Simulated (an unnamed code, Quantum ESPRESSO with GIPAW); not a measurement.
# 19F and 23Na NMR of NaAsF6, calculated, part 2 of 2

Aim: the magnetic shielding tensor of every site in NaAsF6 and the field gradients at its nuclei.

Quantum ESPRESSO with GIPAW; PBEsol.

So far. Step 3 (Magnetic response): An axis of order three or more runs through As and Na, so two principal values coincide and the skew is ±1. In this run the largest span is that of F (site symmetry 1), with principal values 46.8, 50.5 and 361.4 ppm. On F the most shielded direction lies along its short bond to As: a field along the bond can't mix the bonding orbital with those across it, so the paramagnetic term is smallest there.

## (4) Field gradients

Level of this step: DFT, PBEsol, plane-wave PAW, default files, scalar-relativistic, field gradients (unnamed code).

23Na and 75As have a quadrupole moment, which couples to the field gradient and broadens the lines. The gradient is a property of the ground-state density and needs no response; it is taken from a second code that counts the whole PAW charge. C_Q = eQV_zz/h, with Q = 0.104 barn for 23Na, 0.311 barn for 75As.

This step: DFT, PBEsol, plane-wave PAW, default files (PAW set soft_2), scalar-relativistic, field gradients (unnamed code), on the same atoms.

Input file input.yaml:

```yaml
crystal:
  lattice:
    - [2.5483170259, 1.4712715209, 4.7072945667]
    - [-2.5483170259, 1.4712715209, 4.7072945667]
    - [0.0, -2.9425430418, 4.7072945667]
  atoms:
    - { symbol: As, position: [0.0, 0.0, 0.0] }
    - { symbol: Na, position: [0.5, 0.5, 0.5] }
    - { symbol: F, position: [0.3560953201, 0.793506237, 0.0661886249] }
    - { symbol: F, position: [0.0661886249, 0.3560953201, 0.7935062369] }
    - { symbol: F, position: [0.7935062369, 0.0661886249, 0.3560953201] }
    - { symbol: F, position: [0.6439046799, 0.206493763, 0.9338113751] }
    - { symbol: F, position: [0.9338113751, 0.6439046799, 0.2064937631] }
    - { symbol: F, position: [0.2064937631, 0.9338113751, 0.6439046799] }
kpoints:
  mp_grid: { grid: [4, 4, 4] }
scf:
  occupations: { method: fixed }
hamiltonian:
  xc: pbesol
  pseudopotentials: { kind: paw, frozen_core: stored }
output:
  forces: false
  stress: false
  efg: { quadrupole_moments_barn: { As: 0.311, Na: 0.104 } }
  write_density: true
  write_potential: true
  elf: true
  volumetric_format: npy
```

Run with:

```console
> dft run input.yaml --threads 4 --pin off --max-ram 8192MiB --backend cpu --events-out ev --progress --plain --runs-dir out
```

The log of the run:

```text
[... set-up, SCF cycles and energies left out ...]
--- PAW observables at the nuclei: V_zz in 10²¹ V/m², potentials from the cell's mean, atoms counted from 1 ---
  atom   1  As V_zz =    -0.262246   η = 0.0000   by run symmetry: allowed   C_q = -1.9721 MHz
  atom   2  Na V_zz =    -0.123249   η = 0.0000   by run symmetry: allowed   C_q = -0.3099 MHz
  atom   3  F  V_zz =   +20.334107   η = 0.0492   by run symmetry: allowed
  atom   4  F  V_zz =   +20.334107   η = 0.0492   by run symmetry: allowed
  atom   5  F  V_zz =   +20.334107   η = 0.0492   by run symmetry: allowed
  atom   6  F  V_zz =   +20.334107   η = 0.0492   by run symmetry: allowed
  atom   7  F  V_zz =   +20.334107   η = 0.0492   by run symmetry: allowed
  atom   8  F  V_zz =   +20.334107   η = 0.0492   by run symmetry: allowed
--- Band table (eV; the first three rows and the last of 14) ---
  k-point 0: bands = ["-46.3349", "-34.9379", "-34.9379", "-34.7917", "-34.7917", "-34.7890", "-22.2204", "-20.6568", "-20.5962", "-20.5962", "-19.8422", "-19.8422", "-18.3932", "-18.3932", "-18.3817", "-8.4921", "-4.5692", "-4.5692", "-4.4596", "-2.5650", "-2.3471", "-2.3471", "-1.8434", "-1.8434", "-1.1962", "-0.8131", "-0.8131", "-0.6195", "-0.5442", "-0.5442", "-0.4762", "-0.1855", "-0.1855", "5.3241", "10.3451", "11.3969", "11.9931", "11.9931", "15.1588", "15.1696", "15.5090"]
  k-point 1: bands = ["-46.3349", "-34.9379", "-34.9379", "-34.7917", "-34.7917", "-34.7889", "-22.1834", "-20.6480", "-20.6260", "-20.5914", "-19.8790", "-19.8668", "-18.4036", "-18.3764", "-18.3678", "-8.4167", "-4.6038", "-4.5177", "-4.4548", "-2.4606", "-2.3602", "-2.1611", "-1.9179", "-1.8609", "-1.1138", "-0.9903", "-0.9131", "-0.8385", "-0.7307", "-0.5921", "-0.3074", "-0.1866", "-0.1323", "5.7303", "10.2155", "11.7181", "11.7782", "12.2776", "14.0520", "14.7848", "15.2037"]
  k-point 2: bands = ["-46.3349", "-34.9379", "-34.9379", "-34.7917", "-34.7916", "-34.7889", "-22.1439", "-20.6894", "-20.6117", "-20.5811", "-19.9155", "-19.8924", "-18.4149", "-18.3606", "-18.3531", "-8.3379", "-4.6606", "-4.4734", "-4.3990", "-2.5363", "-2.2386", "-1.9889", "-1.8859", "-1.7402", "-1.5002", "-1.2107", "-0.9462", "-0.8711", "-0.7798", "-0.6104", "-0.2108", "-0.1703", "-0.1080", "6.0987", "10.3393", "11.6615", "11.9218", "12.0206", "13.6674", "14.3962", "15.1316"]
  k-point 13: bands = ["-46.3349", "-34.9379", "-34.9379", "-34.7917", "-34.7917", "-34.7889", "-22.1800", "-20.7032", "-20.5809", "-20.5809", "-19.8834", "-19.8834", "-18.4079", "-18.3629", "-18.3629", "-8.3254", "-4.5470", "-4.5470", "-4.4838", "-2.3517", "-2.3517", "-2.2738", "-1.6977", "-1.6977", "-1.3902", "-1.2525", "-1.0236", "-1.0236", "-0.6020", "-0.6020", "-0.3739", "-0.1349", "-0.1349", "6.0610", "9.8440", "11.8796", "12.0809", "12.0809", "13.6655", "14.8908", "15.4527"]

[the lines on potentials at the nuclei are left out]
```

Run time: 1.6 s. Hardware: 4 threads of Arm Neoverse V2, shared host; peak memory 0.43 GiB; 4.2 s of CPU time.

Among nuclei of half-integer spin the second-order effect is largest for 75As on As (spin 3/2, C_Q -1.97 MHz): at 9.4 T it moves the centre of gravity of the MAS line by -21 ppm from δ_iso, and by a quarter of that at twice the field, by δ_Q = −(3/40)(C_Q/ν0)²(1 + η²/3)[I(I+1) − 3/4]/[I²(2I−1)²] × 10⁶ ppm with ν0 = 68.8 MHz.

## (5) From shieldings to shifts

Covalently bonded atoms count as neighbours within 1.18 times the sum of their radii. Otherwise a cation's neighbours lie within 1.2 times its shortest bond (1.3 for large cations, each anion's radius taken off where they differ), and an anion's are the cations that count it.

```csv
site,atom no.,atoms in cell,surroundings,bonds (Å),σ_iso (ppm),C_Q (MHz),η_Q
As,1,1,AsF6,1.757,1259,-1.97,0.00
Na,2,1,NaF6,2.296,559.2,-0.31,0.00
F,3,6,bound to AsNa,1.76 to 2.30,152.9,-,-
```

Simulated spectrum: 19F MAS at 40 kHz, 20 T (801.6 MHz), lines broadened by 2 ppm; the axis counts ppm from the isotropic position of F, as −Δσ; rigid lattice, with dipolar and J couplings left out. Its lines over 1.5 % of the strongest:

```csv
offset (ppm),area
199.6,0.02
149.7,0.08
99.8,0.52
49.9,1.00
0.0,0.46
-49.9,0.16
-99.8,0.48
-149.7,0.21
-199.6,0.10
-249.5,0.03
```

Spinning sidebands lie 49.9 ppm apart.

## (6) Result

Each row names what was changed: another mesh tests the sampling of the zone; another functional shows how far the paramagnetic term hangs on the exchange-correlation form.

Changes of σ_iso (ppm) against the run above (PBEsol, cutoffs 75 and 450 Ry, mesh 3×3×3).

```csv
run,f-sum miss,As,Na,F
mesh 4×4×4,0.0025,+0.2,+0.1,+0.6
LDA,0.0045,-39.5,-6.0,-15.5
```

The largest move is -39.5 ppm, on As, from LDA.

## (7) A bad input

For contrast, the same job on a spoilt input.

Input file scf.in:

```
&control
  calculation = 'scf'
  prefix = 'x'
  outdir = './tmp/'
  pseudo_dir = './'
/
&system
  ibrav = 0
  nat = 8
  ntyp = 3
  ecutwfc = 75
  ecutrho = 450
  nbnd = 33
/
&electrons
  conv_thr = 0.001
  mixing_beta = 0.7
  electron_maxstep = 100
/
ATOMIC_SPECIES
  As 74.922 As.pbesol-dn-kjpaw_psl.1.0.0-gipaw.UPF
  Na 22.990 Na.pbesol-spn-kjpaw_psl.1.0.0-gipaw.UPF
  F 18.998 F.pbesol-n-kjpaw_psl.1.0.0-gipaw.UPF
CELL_PARAMETERS angstrom
  2.54831703 1.47127152 4.70729457
  -2.54831703 1.47127152 4.70729457
  0.00000000 -2.94254304 4.70729457
ATOMIC_POSITIONS crystal
  As 0.00000000 -0.00000000 0.00000000
  Na 0.50000000 0.50000000 0.50000000
  F 0.35609532 0.79350624 0.06618862
  F 0.06618862 0.35609532 0.79350624
  F 0.79350624 0.06618862 0.35609532
  F 0.64390468 0.20649376 0.93381138
  F 0.93381138 0.64390468 0.20649376
  F 0.20649376 0.93381138 0.64390468
K_POINTS automatic
  3 3 3 0 0 0
```

Run with:

```console
> mpirun -np 4 pw.x -nk 4 -in scf.in > scf.out
```

This SCF reached its threshold; then the response:

Input file nmr.in:

```
&inputgipaw
  job = 'nmr'
  prefix = 'x'
  tmp_dir = './tmp/'
  restart_mode = 'from_scratch'
  verbosity = 'low'
  q_gipaw = 0.01
  spline_ps = .true.
  conv_threshold = 1.0d-11
  use_nmr_macroscopic_shape = .false.
  pawproj(1) = .true.
  pawproj(2) = .true.
  pawproj(3) = .true.
/
```

Run with:

```console
> mpirun -np 4 gipaw.x -in nmr.in > nmr.out
```

The log of the run:

```text
[banner, memory and clock lines left out]
[a note of our patched build left out]

     Parallelizing q-star over 1 images

     IMPORTANT: XC functional enforced from input :
     Exchange-correlation= PBESOL
                           (   1   4  10   8   0   0   0)
     Any further DFT definition will be discarded
     Please, verify this is what you really want

[...]
WARNING: some symmetry operations do not permute x, y and z, so the susceptibility and the shape term are
     wrong: all shieldings move alike (in wurtzite BN nosym gave 13 and 6 ppm more at 3 and 6 points an axis).
     Run pw.x with nosym, and raise the mesh until the susceptibility stays

     alpha_pv=     92.5025 eV

     spline_ps is .false., expect some extrapolation errors

     q-space interpolation up to    90.00 Rydberg

     GIPAW job: nmr
     NMR macroscopic correction: no
[...]
Computing the magnetic susceptibility     isolve=0    ethr=  0.1000E-10
     Starting from scratch
     k-point #    1 of     6      pool #  1
[...]
Total NMR chemical shifts in ppm: ---------------------------------------
     (adopting the Simpson convention for anisotropy and asymmetry)-----------

     Atom  1  As  pos: (  0.000000  0.000000  0.000000)  Total sigma:        1261.85
[...]
As      1    anisotropy:      0.86    eta:    0.0000
[...]
Atom  2  Na  pos: (  0.000000  0.000000  1.271939)  Total sigma:         559.23
[...]
Na      2    anisotropy:      2.13    eta:    0.0000
[...]
Atom  3  F   pos: ( -0.200792  0.269596  1.030940)  Total sigma:         151.24
[...]
F       3    anisotropy:    314.16    eta:    0.0175
[...]
Atom  4  F   pos: ( -0.133081 -0.308689  1.030940)  Total sigma:         151.24
[...]
Atom  5  F   pos: (  0.333873  0.039093  1.030940)  Total sigma:         151.24
[...]
Atom  6  F   pos: (  0.200792 -0.269596  1.512937)  Total sigma:         151.24
[...]
Atom  7  F   pos: (  0.133081  0.308689  1.512937)  Total sigma:         151.24
[...]
Atom  8  F   pos: ( -0.333873 -0.039093  1.512937)  Total sigma:         151.24
[...]
```

The run ends without an error, but the fault (a loose SCF threshold) moves σ_iso of As by +2.9 ppm (both without the shape term); the f-sum rule is missed by 0.014 electrons. Its numbers are not to be used. Errors of the ground-state wavefunctions pass into the induced current.

## (8) Summary of results

* 19F shielding without shape term: 152.9 ppm
* 23Na shielding without shape term: 559.2 ppm
* 23Na size of C_Q: 0.31 MHz
* 75As shielding without shape term: 1259 ppm
* 75As size of C_Q: 1.97 MHz

In words: 19F has one site (bound to AsNa), with isotropic shielding 152.9 ppm (shape term left out). A shift needs a reference, δ = σ_ref − σ, fixed on measured compounds; for 19F of this kind at this level too few were at hand, or they scattered too widely about a line, so none is given. Going to mesh 4×4×4 changes no isotropic shielding by more than 0.61 ppm, so the main run is converged in that respect. A higher cutoff was not carried through on these files. The largest change with the functional is 39.5 ppm in absolute shielding; part of that drops out once each functional has its own reference line. Groups such as AsF6 often reorient fast at room temperature, which averages anisotropies and couplings that this rigid-lattice calculation keeps whole. This build of gipaw.x prints that it is not audited and that its numbers are no references by themselves. It also reports spline_ps as false although the input sets it; why was not traced. The field gradients use PAW files made for PBE.

[Banner, clock, file and message-heading lines were taken out of the pw.x and gipaw.x logs.]

[Logs are printed without paths, hosts, clocks, repeated set-up lines and the standing remarks that a program may print on its own settings, such as how far it seeks lower states.]

[Hosts, paths, dates, database ids (printed as entryN), source tags and the programs' standing remarks are cut or masked in the printed files.]

[Where no reference line passes its bar on scatter, no shift is given, so a measured shift of this compound may stand uncompared.]

[This study's Quantum ESPRESSO runs used a patched development version (8.0dev).]
